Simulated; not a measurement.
# Angle-resolved view of the (111) face of CsCl-type YCu (slab Y6Cu5), part 2 of 3

Aim: the bands that angle-resolved photoemission would see on the (111) face of CsCl-type YCu (slab Y6Cu5), and the vacuum level.

DFT, LDA, plane-wave PAW, default files, scalar-relativistic.

So far: Starting point; Layer-resolved bands, DOS and potential.

## 2. Layer-resolved bands, DOS and potential (continued)

Maxima picked by a test of local sharpness, so broad peaks and shoulders can be missing; peaks within 0.45 eV of a curve's cut are left out. Valence peaks, by row:

| photon energy (eV) | binding energy (eV) | height (% of the maximum within 13 eV) | main shell | its share (%) |
| --- | --- | --- | --- | --- |
| 21.2 | 3.25 | 100 | Cu 3d | 64.32 |
| 21.2 | 2.45 | 29.83 | Y 4d | 79.25 |
| 21.2 | 0.3 | 63.1 | Y 4d | 98.01 |
| 60 | 23.5 | 18.2 | Y 4p | 99.46 |
| 60 | 22.5 | 12.77 | Y 4p | 98.69 |
| 60 | 3.2 | 100 | Cu 3d | 99.44 |
| 150 | 23.5 | 6.306 | Y 4p | 98.64 |
| 150 | 22.5 | 5.845 | Y 4p | 97.36 |
| 150 | 3.2 | 100 | Cu 3d | 99.58 |
| 1487 | 23.5 | 158.6 | Y 4p | 99.81 |
| 1487 | 22.5 | 193.8 | Y 4p | 99.73 |
| 1487 | 3.2 | 100 | Cu 3d | 96.55 |
| 1487 | 0.4 | 6.725 | Y 4d | 68.03 |
| 9252 | 23.5 | 1630 | Y 4p | 99.74 |
| 9252 | 22.5 | 2054 | Y 4p | 99.7 |
| 9252 | 5 | 36.16 | Cu 4s | 50.83 |
| 9252 | 4.1 | 84.06 | Cu 4s | 64.37 |
| 9252 | 3.2 | 100 | Cu 3d | 68.68 |
| 9252 | 2.6 | 62.26 | Cu 4s | 58.34 |
| 9252 | 1.15 | 50.03 | Y 5s | 67.67 |
| 9252 | 0.55 | 40.99 | Y 5s | 63.74 |

The planar mean, electrostatic potential oscillates, so the rows of the table below give means over windows of 1 Å about each position, cut where the curve ends. Its maxima inside the range that stand out by 2 % of the span (Å: eV): 9.2: -7.51, 10.1: -7.22, 12.0: -6.66, 13.0: -6.80, 14.0: -6.68, 15.9: -7.20, 16.7: -7.53. Its minima: 8.8: -8.10, 9.5: -7.90, 10.7: -8.56, 12.6: -7.28, 13.4: -7.28, 15.3: -8.55, 16.5: -7.90, 17.2: -8.14.

From the Fermi level. The planar mean, electrostatic potential by z; means over each step:

| z (Å) | planar mean, electrostatic potential (eV) |
| --- | --- |
| 0 | 2.75 |
| 1 | 2.75 |
| 2 | 2.75 |
| 3 | 2.75 |
| 4 | 2.75 |
| 5 | 2.72 |
| 6 | 2.49 |
| 7 | 0.978 |
| 8 | -5.16 |
| 9 | -7.78 |
| 10 | -7.67 |
| 11 | -7.94 |
| 12 | -6.95 |
| 13 | -7.07 |
| 14 | -6.98 |
| 15 | -7.97 |
| 16 | -7.64 |
| 17 | -7.80 |
| 18 | -5.02 |
| 19 | 1.06 |
| 20 | 2.50 |
| 21 | 2.72 |
| 22 | 2.75 |
| 23 | 2.75 |
| 24 | 2.75 |
| 25 | 2.75 |

Shapes are the site's partial DOS without matrix elements, which overweights lines from ligand s bands. Intensity against emission energy less the core level's binding energy, zero at the Fermi level; read off at these points; values in % of the unpolarised maximum:

| emission energy less the core level's binding energy (eV) | Y L-beta2 | Cu L-alpha |
| --- | --- | --- |
| -25.50 | 0.479 | 0.0307 |
| -25.00 | 0.621 | 0.0335 |
| -24.50 | 0.883 | 0.0389 |
| -24.00 | 1.37 | 0.0557 |
| -23.50 | 2.07 | 0.0887 |
| -23.00 | 2.77 | 0.117 |
| -22.50 | 2.96 | 0.150 |
| -22.00 | 2.18 | 0.0911 |
| -21.50 | 1.36 | 0.0569 |
| -21.00 | 0.923 | 0.0507 |
| -20.50 | 0.719 | 0.0504 |
| -20.00 | 0.620 | 0.0519 |
| -19.50 | 0.571 | 0.0543 |
| -19.00 | 0.551 | 0.0572 |
| -18.50 | 0.547 | 0.0606 |
| -18.00 | 0.554 | 0.0646 |
| -17.50 | 0.570 | 0.0690 |
| -17.00 | 0.593 | 0.0739 |
| -16.50 | 0.622 | 0.0795 |
| -16.00 | 0.658 | 0.0857 |
| -15.50 | 0.700 | 0.0928 |
| -15.00 | 0.748 | 0.101 |
| -14.50 | 0.805 | 0.110 |
| -14.00 | 0.869 | 0.120 |
| -13.50 | 0.944 | 0.132 |
| -13.00 | 1.03 | 0.146 |
| -12.50 | 1.13 | 0.162 |
| -12.00 | 1.25 | 0.181 |
| -11.50 | 1.39 | 0.204 |
| -11.00 | 1.55 | 0.231 |
| -10.50 | 1.75 | 0.264 |
| -10.00 | 1.99 | 0.305 |
| -9.50 | 2.29 | 0.356 |
| -9.00 | 2.67 | 0.422 |
| -8.50 | 3.15 | 0.507 |
| -8.00 | 3.78 | 0.620 |
| -7.50 | 4.65 | 0.778 |
| -7.00 | 5.90 | 1.01 |
| -6.50 | 7.78 | 1.35 |
| -6.00 | 10.8 | 1.93 |
| -5.50 | 16.0 | 2.99 |
| -5.00 | 25.2 | 5.33 |
| -4.50 | 40.4 | 12.1 |
| -4.00 | 58.4 | 34.8 |
| -3.50 | 69.1 | 85.8 |
| -3.22 | 70.0 | 99.6 |
| -3.00 | 69.0 | 86.8 |
| -2.50 | 67.4 | 35.6 |
| -2.00 | 71.4 | 13.0 |
| -1.50 | 84.1 | 6.42 |
| -1.00 | 97.8 | 4.42 |
| -0.72 | 99.9 | 3.74 |
| -0.50 | 96.6 | 3.29 |
| 0.00 | 73.6 | 2.16 |
| 0.50 | 44.2 | 1.26 |
| 1.00 | 25.7 | 0.881 |

Window up to 1.7 eV. Shell moments, by row:

| element | shell | occupied states an atom | centre of occupied part (eV) | rms width of occupied part (eV) | centre up to the window's top (eV) | rms width up to the window's top (eV) |
| --- | --- | --- | --- | --- | --- | --- |
| Y | 5s | 0.8817 | -3.132 | 3.277 | -2.52 | 3.349 |
| Y | 4p | 5.908 | -22.85 | 0.4824 | -22.85 | 0.4824 |
| Y | 5p* | 0.1711 | -1.883 | 1.616 | -0.3927 | 1.764 |
| Y | 4d | 2.238 | -2.18 | 2.96 | -0.5624 | 2.496 |
| Cu | 4s | 0.9747 | -4.228 | 3.784 | -3.831 | 3.883 |
| Cu | 4p* | 0.1105 | -1.091 | 1.342 | 0.1423 | 1.283 |
| Cu | 3d | 9.683 | -3.221 | 0.8379 | -3.154 | 0.973 |

Shapes are the site's partial DOS without matrix elements, which overweights lines from ligand s bands. Emission peaks, by row:

| line | energy (eV) | height (%) |
| --- | --- | --- |
| Y L-beta2 | -3.3 | 70.07 |
| Y L-beta2 | -0.75 | 100 |
| Cu L-alpha | -3.25 | 100 |

The spectra weight each projected shell by its atomic cross section (Dirac–Hartree–Slater) and angular factor, for linear light with the analyser at 0° from the polarisation. Broadening, on top of any smearing of the DOS itself: a Gaussian of 0.15 eV and a Lorentzian of 0.1 eV plus 0 times the binding energy (full widths), Fermi edge at 300 K. Each atom is damped by exp[−depth/(λ cos θ)], θ = 45° from the normal, λ from the universal curve. Curves are cut 10 eV under the photon energy, above any shell that the free atom's threshold puts out of reach, or at the lower edge of the window: 11.2 eV at 21.2 eV, 25.6 eV at 60 eV, 25.6 eV at 150 eV, 25.6 eV at 1486.7 eV and 25.6 eV at 9251.7 eV. A star in tables and legends marks shells that hold the states left over by the projection (1.1 % of the filled ones), a stand-in for orbitals that the files don't project on. Dipole terms alone, which is rough above 3 keV; no background, satellites or final-state effects.

How the area divides among the shells (%):

| shell | 21.2 eV | 60 eV | 150 eV | 1486.7 eV | 9251.7 eV |
| --- | --- | --- | --- | --- | --- |
| Y 5s | 0.4 | 0.6 | 0.3 | 1.1 | 4.7 |
| Y 4p | 0.0 | 16.6 | 7.4 | 67.2 | 87.3 |
| Y 4d | 74.5 | 2.2 | 1.9 | 4.0 | 0.7 |
| Cu 4s | 0.3 | 0.5 | 0.4 | 1.4 | 4.9 |
| Cu 3d | 24.5 | 80.1 | 90.0 | 26.2 | 2.3 |

Regions along c: top from 15.4 to 21.7 Å, middle from 10.7 to 15.3 Å.

States with weight above 0.08 nearest the zero at Γ of the zone, within the window kept, -6.4 to 2.0 eV (levels that the program groups as degenerate share a row):

| E (eV) | weight, total | weight, top | weight, middle |
| --- | --- | --- | --- |
| -2.06 | 1.00 | 0.37 | 0.24 |
| -1.61 | 2.00 | 0.44 | 1.08 |
| -1.56 | 1.00 | 0.32 | 0.35 |
| -0.93 | 2.00 | 0.69 | 0.56 |
| 0.07 | 2.00 | 0.50 | 0.98 |
| 0.19 | 1.00 | 0.45 | 0.05 |
| 0.27 | 1.00 | 0.47 | 0.06 |
| 0.40 | 2.00 | 0.36 | 1.23 |
| 0.44 | 2.00 | 0.83 | 0.31 |
| 0.57 | 2.00 | 0.63 | 0.70 |

The largest force component on a free atom is 0.052 eV/Å, a little over the usual target of 0.03 eV/Å. At the Fermi level the DOS is 8.25 states/eV a cell, and on the broadened curves Y 4d holds 70 % of the total there.

## 3. A slab without images along the normal

Cutting the Coulomb interaction along the normal removes the images by another route.

File input.yaml:

```yaml
crystal:
  lattice:
    - [4.8905136848, 0.0, 0.0]
    - [2.4452568424, 4.2353090886, 0.0]
    - [0.0, 0.0, 25.9827192565]
  atoms:
    - { symbol: "Y", position: [1.0, 0.0, 0.6825896944] }
    - { symbol: Cu, position: [0.3333333333, 0.3333333333, 0.6459232454] }
    - { symbol: "Y", position: [0.6666666667, 0.6666666667, 0.609973711] }
    - { symbol: Cu, position: [1.0, 0.0, 0.57684122] }
    - { symbol: "Y", position: [0.3333333333, 0.3333333333, 0.53842061] }
    - { symbol: Cu, position: [0.6666666667, 0.6666666667, 0.5] }
    - { symbol: "Y", position: [1.0, 0.0, 0.46157939] }
    - { symbol: Cu, position: [0.3333333333, 0.3333333333, 0.4228757765] }
    - { symbol: "Y", position: [0.6666666667, 0.6666666667, 0.3899212787] }
    - { symbol: Cu, position: [1.0, 0.0, 0.3540342007] }
    - { symbol: "Y", position: [0.3333333333, 0.3333333333, 0.3171796631] }
  periodic: [true, true, false]
kpoints:
  mp_grid: { grid: [12, 12, 1] }
scf:
  occupations: { method: fermi_dirac, width: 0.05 }
  n_extra_bands: 15
hamiltonian:
  xc: lda
  pseudopotentials: { kind: paw }
output:
  forces: true
  write_potential: true
  volumetric_format: []
  dos:
    projected: true
    de: 0.05
    e_range: [-30, 12]
    method: { smearing: { sigma: 0.15, scheme: gaussian } }
```

The run is started by

```bash
> dft run input.yaml --threads 8 --pin off --max-ram 20480MiB --backend cpu --events-out ev --progress --plain --runs-dir out
```

Numbers of over 12 decimals in the logs are rounded to 6 here.

What it wrote:

```text
Warning: crystal.periodic: the lattice vector that does not repeat stood 0.000° off the slab's normal, 25.983 Å along it as the deck builds it. The run solves the slab on a vector along the normal, 42.789 Å long, with every atom where it was (on the deck's vector they left 16.49 Å outside them, and the widest stretch free of ions among them is 1.01 Å). A fractional position that the run reports is one of the run's ce [...]
crystal.periodic: the lattice vector that does not repeat stood 0.000° off the slab's normal, 25.983 Å along it as the deck builds it. The run solves the slab on a vector along the normal, 42.789 Å long, with every atom where it was (on the deck's vector they left 16.49 Å outside them, and the widest stretch free of ions among them is 1.01 Å). A fractional position that the run reports is one of the run's cell, which [...]
[...]
Crystal: 11 atoms, lattice volume = 886.275 Å³
Basis set: ecut = 420 eV, 17321 PW (Γ)
Bands: 96, of which v1, the nominal top of the filled ones, is band 81 counted from 1 (80 counted from 0)
Symmetry: 6 space group operations
[...]
k-points: 19 of 144 (time reversal used)
[...]
SCF iter   1: F=—  HF=-55251.038215 eV  |F-HF|=—  |Δ(HF+E_count)|=         —  Δρ=5.80e-3  dr2=5.67e-1  ethr=1.77e-3  ⟨swp⟩=11.4  Hψ=9535  notcnv=0  defer=7
[...]
SCF iter  11: F=-55250.991236 eV  HF=-55250.991236 eV  |F-HF|=1.06e-7  |Δ(HF+E_count)|=   3.59e-8  Δρ=2.58e-6  dr2=6.00e-8  ethr=6.21e-11  ⟨swp⟩=23.1  Hψ=15936  notcnv=0
SCF 1 converged in 11 iterations: F = -55250.991236 eV  dr2 = 6.00e-8
[...]
SCF converged after 11 iterations
Free energy (F): -55250.991236 eV
[...]
Internal energy: -55250.926789 eV  (E = F + TS)
E sigma→0 (E₀):  -55250.959013 eV
Entropy (-TS):   -0.064447 eV (-5.859 meV/atom)
Fermi energy:    -2.752277 eV
[...]
--- Forces (eV/Å), atoms counted from 1 ---
  atom   1  Y      0.00000000     0.00000000    -0.00089098
  atom   2  Cu     0.00000000    -0.00000000     0.04869766
  atom   3  Y     -0.00000000     0.00000000    -0.05017915
  atom   4  Cu     0.00000000    -0.00000000    -0.01780929
  atom   5  Y     -0.00000000     0.00000000    -0.18970569
  atom   6  Cu    -0.00000000    -0.00000000    -0.00224403
  atom   7  Y      0.00000000    -0.00000000     0.17684215
  atom   8  Cu     0.00000000     0.00000000     0.02413263
  atom   9  Y      0.00000000    -0.00000000     0.05236125
  atom  10  Cu     0.00000000     0.00000000    -0.04851954
  atom  11  Y     -0.00000000    -0.00000000     0.00744573
  max |Σ_I F_I| component: 1.31e-4 eV/Å
--- Band table (eV; the first three rows and the last of 19) ---
  k-point 0: bands = [... 77 lower, -3.6851, -3.6851, -2.6801, -2.6801, -2.5625, -2.4843, -2.3577, -2.3577, ... 11 higher]
  k-point 1: bands = [... 77 lower, -3.7509, -3.6266, -2.8853, -2.6451, -2.4679, -2.4555, -2.3626, -2.3600, ... 11 higher]
  k-point 2: bands = [... 77 lower, -3.8160, -3.4571, -3.2109, -2.6969, -2.5517, -2.4765, -2.3622, -2.3412, ... 11 higher]
  k-point 18: bands = [... 77 lower, -3.7840, -3.1930, -3.1915, -2.5118, -2.4226, -2.3231, -2.3226, -1.8820, ... 11 higher]
  the weakly bound empty levels are not read free of the cell's end (no_gap_told)
```

The job ended after 32 s (8 threads of AMD EPYC 7B13 (Zen 3), shared host; peak memory 3.7 GiB).

This step gave:

| Property | Result |
| --- | --- |
| Fermi energy | -2.752 eV |
| share of occupied states in no projected shell | 0.0104 of the occupied states in the window |
| DOS at the Fermi level | 8.249 states/eV/cell |
| work function, upper face | 2.753 eV |
| work function, lower face | 2.751 eV |

The planar mean, electrostatic potential oscillates, so the rows of the table below give means over windows of 2 Å about each position, cut where the curve ends. Its maxima inside the range that stand out by 2 % of the span (Å: eV): 9.2: -7.50, 10.1: -7.22, 12.0: -6.65, 12.9: -6.83, 14.0: -6.67, 15.9: -7.18, 16.8: -7.53. Its minima: 8.8: -8.10, 9.7: -7.88, 10.7: -8.54, 12.6: -7.25, 13.4: -7.26, 15.3: -8.55, 16.3: -7.89, 17.2: -8.13.

From the Fermi level. Planar mean, electrostatic potential against z; means over each step:

| z (Å) | planar mean, electrostatic potential (eV) |
| --- | --- |
| 0 | 2.75 |
| 2 | 2.75 |
| 4 | 2.74 |
| 6 | 2.37 |
| 8 | -4.51 |
| 10 | -7.82 |
| 12 | -7.14 |
| 14 | -7.17 |
| 16 | -7.82 |
| 18 | -4.42 |
| 20 | 2.39 |
| 22 | 2.75 |
| 24 | 2.75 |
| 26 | 2.75 |
| 28 | 2.75 |
| 30 | 2.75 |
| 32 | 2.75 |
| 34 | 2.75 |
| 36 | 2.75 |
| 38 | 2.75 |
| 40 | 2.75 |
| 42 | 2.75 |

The two runs compared:

| quantity | this run | base run | difference |
| --- | --- | --- | --- |
| work function, upper face (eV) | 2.7533 | 2.7524 | 9.0e-4 |
| work function, lower face (eV) | 2.7513 | 2.7524 | -0.00110 |
| DOS at the Fermi level (states/eV/cell) | 8.2495 | 8.2496 | -1.0e-4 |

The work function move by 0.00 eV at most against the base run, so this change doesn't matter for them.

## 4. Z+1 stand-in on atom 1

System of this step: Y5ZrCu5. The cell holds 11 atoms: 1 Zr, 5 Cu and 5 Y. Its edges and angles: a = 4.891 Å, b = 4.891 Å, c = 25.983 Å, α = 90.0°, β = 90.0°, γ = 60.0°. It derives from YCu. Regions: L1, 1 atom (1 Zr); L2, 1 atom (1 Cu); L3, 1 atom (1 Y); mid, 3 atoms (2 Y and 1 Cu); rest, 5 atoms (3 Cu and 2 Y). Vacuum lies along c.

An atom with a screened core hole acts much like the next element, so total energies with that element on different sites give core-level shifts.

input.yaml, as its differences from that of step 3:

```diff
@@ -6,3 +6,3 @@
   atoms:
-    - { symbol: "Y", position: [1.0, 0.0, 0.6825896944] }
+    - { symbol: Zr, position: [1.0, 0.0, 0.6825896944] }
     - { symbol: Cu, position: [0.3333333333, 0.3333333333, 0.6459232454] }
@@ -17,3 +17,2 @@
     - { symbol: "Y", position: [0.3333333333, 0.3333333333, 0.3171796631] }
-  periodic: [true, true, false]
 kpoints:
@@ -22,3 +21,3 @@
   occupations: { method: fermi_dirac, width: 0.05 }
-  n_extra_bands: 15
+  n_extra_bands: 12
 hamiltonian:
@@ -30,6 +29,4 @@
   volumetric_format: []
-  dos:
-    projected: true
-    de: 0.05
-    e_range: [-30, 12]
-    method: { smearing: { sigma: 0.15, scheme: gaussian } }
+efield:
+  axis: 3
+  dipole_correction: true
```

What it wrote:

```text
[...]
Crystal: 11 atoms, lattice volume = 538.176 Å³
Basis set: ecut = 420 eV, 10545 PW (Γ)
Bands: 93, of which v1, the nominal top of the filled ones, is band 81 counted from 1 (80 counted from 0)
Symmetry: 6 space group operations
[...]
k-points: 19 of 144 (time reversal used)
[...]
SCF iter   1: F=—  HF=-55581.236495 eV  |F-HF|=—  |Δ(HF+E_count)|=         —  Δρ=8.12e-3  dr2=1.57e0  ethr=1.77e-3  p=-0.001 e·Å  D=-3.72e-4 V/Å  ΔV_dip=0.01 eV  dr2_dipole=9.47e-1  V_vac-E_F(+/−)=2.98/2.98 eV  ⟨swp⟩=7.8  Hψ=6904  notcnv=0
efield: sawtooth ramp at fractional position 0.9499 (placed from the atoms, in the widest stretch of the axis that holds none; the zero of the levels goes with the place), width 0.1000; the density the first Hamiltonian is built on has a dipole p = -0.001 e·Å; the dipole correction subtracts the counter field D = -3.72e-4 V/Å, which shifts the + side's vacuum level by +0.01 eV against the − side's; the planar-averaged density in the ramp window peaks in size at 3.2e-5 e/Å³
[...]
SCF iter   2: F=—  HF=-55581.421769 eV  |F-HF|=—  |Δ(HF+E_count)|=   1.85e-1  Δρ=1.90e-2  dr2=1.18e0  ethr=9.71e-4  p=-0.039 e·Å  D=-1.31e-2 V/Å  ΔV_dip=0.34 eV  dr2_dipole=4.15e-4  V_vac-E_F(+/−)=3.11/2.77 eV  ⟨swp⟩=2.0  Hψ=2956  notcnv=0
[...]
SCF iter  14: F=-55581.182587 eV  HF=-55581.182587 eV  |F-HF|=2.39e-8  |Δ(HF+E_count)|=   3.95e-8  Δρ=2.17e-6  dr2=3.41e-8  ethr=6.17e-11  p=-0.047 e·Å  D=-1.59e-2 V/Å  ΔV_dip=0.41 eV  dr2_dipole=7.21e-10  V_vac-E_F(+/−)=3.18/2.76 eV  ⟨swp⟩=10.3  Hψ=11973  notcnv=0
SCF 1 converged in 14 iterations: F = -55581.182587 eV  dr2 = 3.41e-8
[...]
SCF converged after 14 iterations
Free energy (F): -55581.182587 eV
[...]
Internal energy: -55581.077186 eV  (E = F + TS)
E sigma→0 (E₀):  -55581.129886 eV
Entropy (-TS):   -0.105401 eV (-9.582 meV/atom)
Fermi energy:    3.628396 eV
Dipole field:    D = -0.015884 V/Å  (p = -0.047240 e·Å, saw-weighted, corrected)
Work function:   Φ+ = 3.1772 eV   Φ− = 2.7645 eV
Levels:          The Fermi level and band energies are counted from a zero that moves with the ramp; work functions are not
[...]
--- Forces (eV/Å), atoms counted from 1 ---
  atom   1  Zr    -0.00000000    -0.00000000    -1.58527302
  atom   2  Cu    -0.00000000     0.00000000     0.58708357
  atom   3  Y      0.00000000    -0.00000000     0.53587142
  atom   4  Cu     0.00000000    -0.00000000     0.48982988
  atom   5  Y      0.00000000    -0.00000000    -0.27941137
  atom   6  Cu    -0.00000000    -0.00000000     0.00506963
  atom   7  Y      0.00000000     0.00000000     0.22891761
  atom   8  Cu     0.00000000    -0.00000000     0.03699931
  atom   9  Y      0.00000000     0.00000000     0.02915248
  atom  10  Cu     0.00000000    -0.00000000    -0.06149053
  atom  11  Y     -0.00000000     0.00000000     0.01326345
  max |Σ_I F_I| component: 1.24e-5 eV/Å
--- Band table (eV; the first three rows and the last of 19) ---
  k-point 0: bands = [... 77 lower, 2.6665, 2.6665, 3.5953, 3.5953, 3.7265, 3.7751, 3.7751, 3.8777, ... 8 higher]
  k-point 1: bands = [... 77 lower, 2.6036, 2.7230, 3.4249, 3.6303, 3.6484, 3.7797, 3.9206, 3.9329, ... 8 higher]
  k-point 2: bands = [... 77 lower, 2.5428, 2.8860, 3.1235, 3.5194, 3.7202, 3.7935, 3.8021, 4.0146, ... 8 higher]
  k-point 18: bands = [... 77 lower, 2.5900, 3.1376, 3.1909, 3.7155, 3.7265, 3.9311, 4.0677, 4.0974, ... 8 higher]
```

Elapsed: 19 s, on 8 threads; peak memory 2.5 GiB; 2.4 min of CPU time.

This step gave:

```yaml
free_energy: -55581.1826 eV
energy_at_zero_smearing: -55581.1299 eV
smearing_term_ts: 0.1054 eV
fermi_energy: 3.628 eV
```

## 5. Z+1 stand-in on atom 2

A self-consistent run at this geometry gives its density, potential and energy.

System of this step: Y6ZnCu4. The cell holds 11 atoms: 6 Y, 1 Zn and 4 Cu. Cell: a = 4.891 Å, b = 4.891 Å, c = 25.983 Å, α = 90.0°, β = 90.0°, γ = 60.0°. It derives from YCu. Regions: L1, 1 atom (1 Y); L2, 1 atom (1 Zn); L3, 1 atom (1 Y); mid, 3 atoms (2 Y and 1 Cu); rest, 5 atoms (3 Cu and 2 Y). Vacuum lies along c.

The same swap on atom 2.

input.yaml, as its differences from that of step 4:

```diff
@@ -6,4 +6,4 @@
   atoms:
-    - { symbol: Zr, position: [1.0, 0.0, 0.6825896944] }
-    - { symbol: Cu, position: [0.3333333333, 0.3333333333, 0.6459232454] }
+    - { symbol: "Y", position: [1.0, 0.0, 0.6825896944] }
+    - { symbol: Zn, position: [0.3333333333, 0.3333333333, 0.6459232454] }
     - { symbol: "Y", position: [0.6666666667, 0.6666666667, 0.609973711] }
```

What it wrote:

```text
[...]
Crystal: 11 atoms, lattice volume = 538.176 Å³
Basis set: ecut = 420 eV, 10545 PW (Γ)
Bands: 89, of which v1, the nominal top of the filled ones, is band 77 counted from 1 (76 counted from 0)
Symmetry: 6 space group operations
[...]
k-points: 19 of 144 (time reversal used)
[...]
k-point 0: bands = [... 73 lower, 2.6682, 2.6682, 3.7070, 3.7070, 3.8017, 3.9361, 3.9361, 3.9802, ... 8 higher]
  k-point 1: bands = [... 73 lower, 2.6081, 2.7250, 3.5025, 3.7428, 3.8307, 3.9498, 4.0140, 4.0298, ... 8 higher]
  k-point 2: bands = [... 73 lower, 2.5574, 2.8904, 3.1748, 3.6495, 3.8384, 3.8971, 3.9912, 4.0961, ... 8 higher]
  k-point 18: bands = [... 73 lower, 2.5702, 3.1080, 3.2449, 3.8476, 3.9870, 4.0288, 4.1569, 4.5106, ... 8 higher]
[key lines of the parts left out:]
SCF converged after 13 iterations
Free energy (F): -51941.766728 eV
Fermi energy:    3.726705 eV
Dipole field:    D = 0.002086 V/Å  (p = 0.006204 e·Å, saw-weighted, corrected)
Work function:   Φ+ = 2.7116 eV   Φ− = 2.7659 eV
```

Elapsed: 18 s, on 8 threads; peak memory 2.4 GiB.

This step gave:

```yaml
free_energy: -51941.7667 eV
energy_at_zero_smearing: -51941.7247 eV
smearing_term_ts: 0.08400 eV
fermi_energy: 3.727 eV
```

[end of part 2 of 3]

[Logs are printed without paths, hosts, clocks, repeated set-up lines and the standing remarks that a program may print on its own settings, such as how far it seeks lower states.]

[Hosts, paths, dates, database ids (printed as entryN), source tags and the programs' standing remarks are cut or masked in the printed files.]

[Maps of the electrostatic potential energy from the program leave out the sawtooth potential of an applied field or a dipole correction, so their vacuum need not be flat; work functions include it.]
